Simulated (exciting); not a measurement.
# KAsF6: the F K edge from the Bethe–Salpeter equation, part 2 of 3

Aim: the F K absorption edge of KAsF6 with the electron–hole interaction treated explicitly, and what each term of the kernel does.

exciting sodium; X-ray absorption, core-level Bethe-Salpeter equation, exchange and statically screened direct term, Tamm-Dancoff, all-electron LAPW+lo LDA.

So far. Step 3 (A richer basis for the empty states): Against the first ground state the total energy moves by -14 meV an atom and the gap by 0.00 eV.

## 4. Screening, kernels and BSE for F atom 3

The absorber has 1 As at 1.71 Å (terminal, site symmetry 1).

Contents of input.xml:

```
<input>
  <title>KAsF6</title>
  <structure speciespath="." autormt="false" epslat="1.0e-5">
    <crystal>
      <basevect>6.9428537806 4.0084584992 4.5819559427</basevect>
      <basevect>-6.9428537806 4.0084584992 4.5819559427</basevect>
      <basevect>0.0000000000 -8.0169169983 4.5819559427</basevect>
    </crystal>
    <species speciesfile="As.xml" rmt="1.819">
      <atom coord="0.0000000000 0.0000000000 0.0000000000"/>
    </species>
    <species speciesfile="K.xml" rmt="2.001">
      <atom coord="0.5000000000 0.5000000000 0.5000000000"/>
    </species>
    <species speciesfile="F.xml" rmt="1.319">
      <atom coord="0.7746030000 0.0784000000 0.7327000000"/>
      <atom coord="0.0784000000 0.7327000000 0.7746030000"/>
      <atom coord="0.7327000000 0.7746030000 0.0784000000"/>
      <atom coord="0.2253970000 0.9216000000 0.2673000000"/>
      <atom coord="0.9216000000 0.2673000000 0.2253970000"/>
      <atom coord="0.2673000000 0.2253970000 0.9216000000"/>
    </species>
  </structure>
  <groundstate do="skip" xctype="LDA_PW" ngridk="3 3 3" rgkmax="6.5" gmaxvr="14" nempty="8" swidth="0.001" maxscl="100" epsengy="1e-5"/>
  <xs xstype="BSE" ngridk="3 3 3" ngridq="3 3 3" vkloff="0.097 0.273 0.493" rgkmax="6.5" nempty="48" gqmax="3" lmaxapwwf="5" lmaxemat="2" broad="0.01654" tevout="true">
    <energywindow intv="23.567 25.184" points="439"/>
    <screening screentype="full" nempty="76"/>
    <BSE xas="true" xasspecies="3" xasatom="1" xasedge="K" bsetype="singlet" nstlxas="1 44"/>
    <qpointset>
      <qpoint>0 0 0</qpoint>
    </qpointset>
    <plan>
      <doonly task="xsgeneigvec"/>
      <doonly task="writepmatxs"/>
      <doonly task="scrgeneigvec"/>
      <doonly task="scrwritepmat"/>
      <doonly task="screen"/>
      <doonly task="scrcoulint"/>
      <doonly task="exccoulint"/>
    </plan>
  </xs>
</input>
```

Contents of input.xml for the last start (plan only):

```
  <plan>
    <doonly task="bse"/>
  </plan>
```

Run with:

```bash
$ OMP_NUM_THREADS=1 mpirun -n 4 exciting
$ OMP_NUM_THREADS=4 exciting
```

Numbers of over 12 decimals in the logs are rounded to 6 here.

The log of the run:

```text
| EXCITING SODIUM started for task xsgeneigvec ( 301)                          =
One-shot GS runs for BSE calculations
One-shot GS runs for k+qmt/2 grids
Info(xsgeneigvec): Generating eigenvectors for Q-point      1
Info(xsgeneigvec): Generation of eigenvectors finished
| EXCITING SODIUM started for task writepmatxs ( 320)                          =
Info(writepmatxs): Momentum matrix elements finished
| EXCITING SODIUM started for task scrgeneigvec ( 401)                         =
One-shot GS runs for BSE calculations
One-shot GS runs for k+qmt/2 grids
Info(xsgeneigvec): Generating eigenvectors for Q-point      1
Using screening GS parameters.
Info(xsgeneigvec): Generation of eigenvectors finished
| EXCITING SODIUM started for task scrwritepmat ( 420)                         =
Info(writepmatxs): Momentum matrix elements finished
Info(scrwritepmat): Momentum matrix elements for screening finished
| EXCITING SODIUM started for task screen ( 430)                               =
Info(screenlauncher): Calculating screening for unshifted q-grid.
Info(screenlauncher): Number of q points:       6
Info(screenlauncher): lowest (partially)  unoccupied state:     34
Info(screenlauncher): highest (partially) occupied state  :     33
Info(screenlauncher): number of occupied states considered:   33
Info(screenlauncher): number of unoccupied states considered:   77
Info(screenlauncher): Starting loop over q-points
Info(screenlauncher): Screening for unshifted q-grid finished
Info(screenlauncher): Screening finished
| EXCITING SODIUM started for task scrcoulint ( 440)                           =
Info(scrcoulintlauncher): Setting up screened Coulomb interaction matrix W.
Info(scrcoulintlauncher): Using momentum transfer vectors from list :   1 to  1
Info(scrcoulintlauncher): Calculating screened Coulomb interaction matrix W
Info(scrcoulintlauncher): Momentum transfer list index: iqmt=  1
Info(scrcoulintlauncher): Momentum transfer: vqmtl=   0.000   0.000   0.000
Info(scrcoulintlauncher): Calculating RR block of W
Info(scrcoulint): Inspecting occupations...
Info(setranges_modxs): Number of non-reduced k-points:       27
Info(setranges_modxs): Number of states considered:       82
Info(setranges_modxs): Number of (partially) occupied states:        2
Info(setranges_modxs): Highest (partially) occupied states:       33
Info(setranges_modxs): Number of (partially) unoccupied states:       49
Info(setranges_modxs): Lowest (partially) unoccupied states:       34
Info(scrcoulint): Selecting transitions...
Info(select_transitions): Inspecting transitions in the  band interval:
  lowest occupied state:   1
  highest occupied state:   2
  lowest unoccupied state:  34
  highest unoccupied state:  77
  Opening gap with a scissor of:      0.000/H      0.000/eV
Info(select_transitions): Number of participating transitions:    2376
Info(scrcoulint): Size of file SCCLI will be about     0.043619 GB
Info(scrcoulint): Using q-grid
Info(scrcoulint): Number of reduced q-points:      6
Info(scrcoulint): Number of non-reduced q-points:     27
Info(scrcoulint): Calculating W(G1,G2,qr) fourier coefficients
Info(scrcoulint): Calculating W matrix elements
Info(scrcoulintlauncher): Screened coulomb interaction finished for iqmt=   1
| EXCITING SODIUM started for task exccoulint ( 441)                           =
Info(exccoulintlauncher): Setting up exchange interaction matrix V.
Info(exccoulintlauncher): Using momentum transfer vectors from list :   1 to  1
Info(exccoulintlauncher):Calculating exchange interaction matrix V
Info(exccoulintlauncher): Momentum transfer list index: iqmt=  1
Info(exccoulintlauncher): Momentum transfer: vqmtl=   0.000   0.000   0.000
Info(exccoulintlauncher): Calculating RR block of V
Info(exccoulint): Inspecting occupations...
Info(setranges_modxs): Number of non-reduced k-points:       27
Info(setranges_modxs): Number of states considered:       82
Info(setranges_modxs): Number of (partially) occupied states:        2
Info(setranges_modxs): Highest (partially) occupied states:       33
Info(setranges_modxs): Number of (partially) unoccupied states:       49
Info(setranges_modxs): Lowest (partially) unoccupied states:       34
Info(exccoulint): Selecting transitions...
Info(select_transitions): Inspecting transitions in the  band interval:
  lowest occupied state:   1
  highest occupied state:   2
  lowest unoccupied state:  34
  highest unoccupied state:  77
  Opening gap with a scissor of:      0.000/H      0.000/eV
Info(select_transitions): Number of participating transitions:    2376
Info(exccoulint): Size of file EXCLI will be about     0.043619 GB
Info(exccoulint): Generating plane wave matrix elements for momentum transfer iqmt=   1
  Timing (in seconds)	   :     477.346
Info(exccoulint): Generating V matrix elements
Info(exccoulint): Zeroing Coulomb potential at G+qmt index:  1
Info(exccoulintlauncher): Exchange interaction finished for iqmt=   1
| EXCITING SODIUM started for task bse ( 445)                                  =
Info(bselauncher): Init time:    0.985206
Info(bselauncher): Setting up and diagonalizing BSE Hamiltonian.
Info(bselauncher): Using momentum transfer vectors from list :   1 to  1
Info(bselauncher): Distributing qmt-points over   1 processes.
Info(bselauncher): BSE type: singlet
Info(bselauncher): Momentum transfer list index: iqmt=  1
Info(bselauncher): Momentum transfer: vqmtl=   0.000   0.000   0.000
Info(bse): Inspecting occupations...
Info(setranges_modxs): Number of non-reduced k-points:       27
Info(setranges_modxs): Number of states considered:       82
Info(setranges_modxs): Number of (partially) occupied states:        2
Info(setranges_modxs): Highest (partially) occupied states:       33
Info(setranges_modxs): Number of (partially) unoccupied states:       49
Info(setranges_modxs): Lowest (partially) unoccupied states:       34
Info(select_transitions): Inspecting transitions in the  band interval:
  lowest occupied state:   1
  highest occupied state:   2
  lowest unoccupied state:  34
  highest unoccupied state:  77
  Opening gap with a scissor of:      0.000/H      0.000/eV
Info(select_transitions): Number of participating transitions:    2376
Info(bse): Selecting transitions...
Info(bse):bsegap (eV):   653.554676
Info(bse): Assembling BSE matrix
  RR/RA blocks of global BSE-Hamiltonian:
  Size of the Hamiltonian:    2376
  Number of k-points:      27
  Distributing matrix to   1 processes
  Local matrix shape   2376 x  2376
Info(bse): max local RAM needed for BSE matrices ~     0.084123 GB
Info(setup_bse_block): Setting up RR part of hamiltonian
Info(setup_bse_block): Singlet spin state
Info(bse): Diagonalizing RR Hamiltonian (TDA)
Info(bse): Invoking Lapack routine ZHEEVR
      2376 eigen solutions found in the interval:
         i1=       1 i2=    2376
Info(bse): Writing excition energies and oscillator strengths to text file.
Info(makespectrum_dist): Making spectrum using formula for coupling with time reversed AR basis.
Info(makespectrum_dist): Using formalism for vanishing momentum transfer.
Info(writederived): Writing quantities derived from the macroscopic dielectric function.
Info(bselauncher): Spectrum finished for iqmt=  1
Info(bselauncher): All done for BSE type singlet
```

Elapsed: 22 min, on 4 MPI ranks of Arm Neoverse V1, shared host.

Wall time by task: xsgeneigvec 55 s, writepmatxs 8.6 s, scrgeneigvec 55 s, scrwritepmat 9.4 s, screen 4.7 min, scrcoulint 6.5 min, exccoulint 8.1 min, bse 9.5 s.

The F K spectrum of F atom 3 (energy from the Kohn–Sham onset, core level to the lowest empty state found on the meshes used, 653.29 eV; the ground-state mesh sets it, and the shifted mesh has its lowest transition 0.26 eV above it; Im ε scaled to the maximum of the singlet run; cut below the end of the band set):

| E (eV) | isotropic | ε ⊥ c | ε ∥ c |
| --- | --- | --- | --- |
| -7.5 | 0.02 | 0.02 | 0.02 |
| -7.0 | 0.03 | 0.03 | 0.03 |
| -6.5 | 0.04 | 0.04 | 0.04 |
| -6.0 | 0.06 | 0.06 | 0.06 |
| -5.5 | 0.10 | 0.10 | 0.11 |
| -5.0 | 0.22 | 0.21 | 0.23 |
| -4.5 | 0.61 | 0.58 | 0.65 |
| -4.0 | 0.69 | 0.66 | 0.74 |
| -3.5 | 0.25 | 0.24 | 0.27 |
| -3.0 | 0.12 | 0.11 | 0.13 |
| -2.5 | 0.08 | 0.07 | 0.08 |
| -2.0 | 0.07 | 0.06 | 0.07 |
| -1.5 | 0.07 | 0.07 | 0.08 |
| -1.0 | 0.11 | 0.11 | 0.11 |
| -0.5 | 0.12 | 0.11 | 0.13 |
| 0.0 | 0.13 | 0.12 | 0.16 |
| 0.5 | 0.22 | 0.19 | 0.27 |
| 1.0 | 0.51 | 0.43 | 0.66 |
| 1.5 | 0.99 | 0.92 | 1.14 |
| 2.0 | 0.65 | 0.66 | 0.62 |
| 2.5 | 0.52 | 0.50 | 0.55 |
| 3.0 | 0.52 | 0.49 | 0.58 |
| 3.5 | 0.42 | 0.42 | 0.40 |
| 4.0 | 0.33 | 0.35 | 0.30 |
| 4.5 | 0.26 | 0.28 | 0.22 |
| 5.0 | 0.22 | 0.25 | 0.17 |
| 5.5 | 0.22 | 0.25 | 0.16 |
| 6.0 | 0.27 | 0.31 | 0.18 |
| 6.5 | 0.29 | 0.34 | 0.19 |
| 7.0 | 0.25 | 0.28 | 0.19 |
| 7.5 | 0.20 | 0.21 | 0.18 |
| 8.0 | 0.20 | 0.20 | 0.19 |
| 8.5 | 0.18 | 0.19 | 0.17 |
| 9.0 | 0.17 | 0.17 | 0.17 |
| 9.5 | 0.16 | 0.16 | 0.15 |
| 10.0 | 0.14 | 0.14 | 0.13 |
| 10.5 | 0.11 | 0.12 | 0.11 |
| 11.0 | 0.11 | 0.11 | 0.11 |
| 11.5 | 0.11 | 0.11 | 0.11 |
| 12.0 | 0.11 | 0.11 | 0.10 |
| 12.5 | 0.10 | 0.11 | 0.10 |
| 13.0 | 0.11 | 0.12 | 0.11 |
| 13.5 | 0.12 | 0.12 | 0.14 |
| 14.0 | 0.14 | 0.13 | 0.16 |
| 14.5 | 0.14 | 0.14 | 0.15 |
| 15.0 | 0.14 | 0.14 | 0.14 |
| 15.5 | 0.14 | 0.14 | 0.14 |
| 16.0 | 0.15 | 0.15 | 0.15 |
| 16.5 | 0.15 | 0.15 | 0.14 |
| 17.0 | 0.13 | 0.13 | 0.13 |
| 17.5 | 0.11 | 0.12 | 0.11 |
| 18.0 | 0.10 | 0.10 | 0.11 |
| 18.5 | 0.11 | 0.10 | 0.12 |
| 19.0 | 0.11 | 0.11 | 0.13 |
| 19.5 | 0.12 | 0.11 | 0.14 |
| 20.0 | 0.12 | 0.11 | 0.14 |
| 20.5 | 0.11 | 0.10 | 0.13 |
| 21.0 | 0.09 | 0.08 | 0.11 |
| 21.5 | 0.08 | 0.07 | 0.09 |

Maxima (height): -4.2 eV (0.84), 1.5 eV (1.00), 2.8 eV (0.53), 6.4 eV (0.29) and 16.3 eV (0.15).

The Hamiltonian has 2376 rows. The lowest groups of eigenvalues and the brightest ones, on the scale above (the program counts from the shifted mesh's onset, 0.26 eV higher). Core spinors bring spin-forbidden partners, so dark means forbidden by spin or by symmetry, and the shifted mesh splits states that symmetry would keep together:

| energy (eV) | states within 10 meV | relative strength |
| --- | --- | --- |
| -4.272 | 1 | dark |
| -4.216 | 1 | 1.00 |
| -1.054 | 2 | 0.026 |
| -0.903 | 2 | 0.011 |
| -0.762 | 2 | 0.012 |
| -0.635 | 2 | 0.0088 |
| 1.431 | 1 | 0.48 |
| 1.476 | 1 | 0.41 |
| 1.767 | 1 | 0.30 |
| 2.527 | 2 | 0.11 |
| 2.581 | 2 | 0.077 |
| 2.956 | 2 | 0.064 |

## 5. Independent particles

Changes to input.xml since step 4:

```diff
@@ -27,3 +27,3 @@
     <screening screentype="full" nempty="76"/>
-    <BSE xas="true" xasspecies="3" xasatom="1" xasedge="K" bsetype="singlet" nstlxas="1 44"/>
+    <BSE xas="true" xasspecies="3" xasatom="1" xasedge="K" bsetype="IP" nstlxas="1 44"/>
     <qpointset>
@@ -32,9 +32,3 @@
     <plan>
-      <doonly task="xsgeneigvec"/>
-      <doonly task="writepmatxs"/>
-      <doonly task="scrgeneigvec"/>
-      <doonly task="scrwritepmat"/>
-      <doonly task="screen"/>
-      <doonly task="scrcoulint"/>
-      <doonly task="exccoulint"/>
+      <doonly task="bse"/>
     </plan>
```

Run with:

```bash
$ OMP_NUM_THREADS=4 exciting
```

The log of the run:

```text
| EXCITING SODIUM started for task bse ( 445)                                  =
Info(bselauncher): Init time:    0.976820
Info(bselauncher): Setting up and diagonalizing BSE Hamiltonian.
Info(bselauncher): Using momentum transfer vectors from list :   1 to  1
Info(bselauncher): Distributing qmt-points over   1 processes.
Info(bselauncher): BSE type: IP
Info(bselauncher): Momentum transfer list index: iqmt=  1
Info(bselauncher): Momentum transfer: vqmtl=   0.000   0.000   0.000
Info(bse): Inspecting occupations...
Info(setranges_modxs): Number of non-reduced k-points:       27
[...]
highest unoccupied state:  77
  Opening gap with a scissor of:      0.000/H      0.000/eV
Info(select_transitions): Number of participating transitions:    2376
Info(bse): Selecting transitions...
Info(bse):bsegap (eV):   653.554676
Info(bse): IP requested, nothing much to do
Info(bse): Writing excition energies and oscillator strengths to text file.
Info(makespectrum_dist): Making spectrum using formula for coupling with time reversed AR basis.
Info(makespectrum_dist): Using formalism for vanishing momentum transfer.
Info(writederived): Writing quantities derived from the macroscopic dielectric function.
Info(bselauncher): Spectrum finished for iqmt=  1
Info(bselauncher): All done for BSE type IP
```

The job ended after 3 s (4 threads).

Maxima (height): 1.0 eV (0.39), 7.7 eV (0.61), 10.5 eV (0.35), 12.1 eV (0.25) and 18.9 eV (0.22); 1 lower ones aren't listed. The spectrum differs from the singlet run by 85 % r.m.s. Moving the earlier curve by +5.4 eV leaves 41 %. The highest maximum lies at 7.7 eV (0.61), against 1.5 eV (1.00).

## 6. Exchange alone

Changes to input.xml since step 5:

```diff
@@ -27,3 +27,3 @@
     <screening screentype="full" nempty="76"/>
-    <BSE xas="true" xasspecies="3" xasatom="1" xasedge="K" bsetype="IP" nstlxas="1 44"/>
+    <BSE xas="true" xasspecies="3" xasatom="1" xasedge="K" bsetype="RPA" nstlxas="1 44"/>
     <qpointset>
```

Run with:

```bash
$ OMP_NUM_THREADS=4 exciting
```

The log of the run:

```text
| EXCITING SODIUM started for task bse ( 445)                                  =
Info(bselauncher): Init time:    0.970206
Info(bselauncher): Setting up and diagonalizing BSE Hamiltonian.
Info(bselauncher): Using momentum transfer vectors from list :   1 to  1
Info(bselauncher): Distributing qmt-points over   1 processes.
Info(bselauncher): BSE type: RPA
Info(bselauncher): Momentum transfer list index: iqmt=  1
Info(bselauncher): Momentum transfer: vqmtl=   0.000   0.000   0.000
Info(bse): Inspecting occupations...
Info(setranges_modxs): Number of non-reduced k-points:       27
[...]
Info(setup_bse_block): Setting up RR part of hamiltonian
Info(setup_bse_block): Using RPA approximation
Info(bse): Diagonalizing RR Hamiltonian (TDA)
Info(bse): Invoking Lapack routine ZHEEVR
      2376 eigen solutions found in the interval:
         i1=       1 i2=    2376
Info(bse): Writing excition energies and oscillator strengths to text file.
Info(makespectrum_dist): Making spectrum using formula for coupling with time reversed AR basis.
Info(makespectrum_dist): Using formalism for vanishing momentum transfer.
Info(writederived): Writing quantities derived from the macroscopic dielectric function.
Info(bselauncher): Spectrum finished for iqmt=  1
Info(bselauncher): All done for BSE type RPA
```

Run time: 10 s. Hardware: 4 threads.

Maxima (height): 1.1 eV (0.39), 7.8 eV (0.60), 10.5 eV (0.36), 12.1 eV (0.25) and 18.9 eV (0.22); 1 lower ones aren't listed. The spectrum differs from the independent-particle run by 2 % r.m.s.

(Part 2 of 3 ends here.)

[Banner, clock and machine lines of the logs are left out without a mark of their own.]

[Logs are printed without paths, hosts, clocks, repeated set-up lines and the standing remarks that a program may print on its own settings, such as how far it seeks lower states.]

[Hosts, paths, dates, database ids (printed as entryN), source tags and the programs' standing remarks are cut or masked in the printed files.]
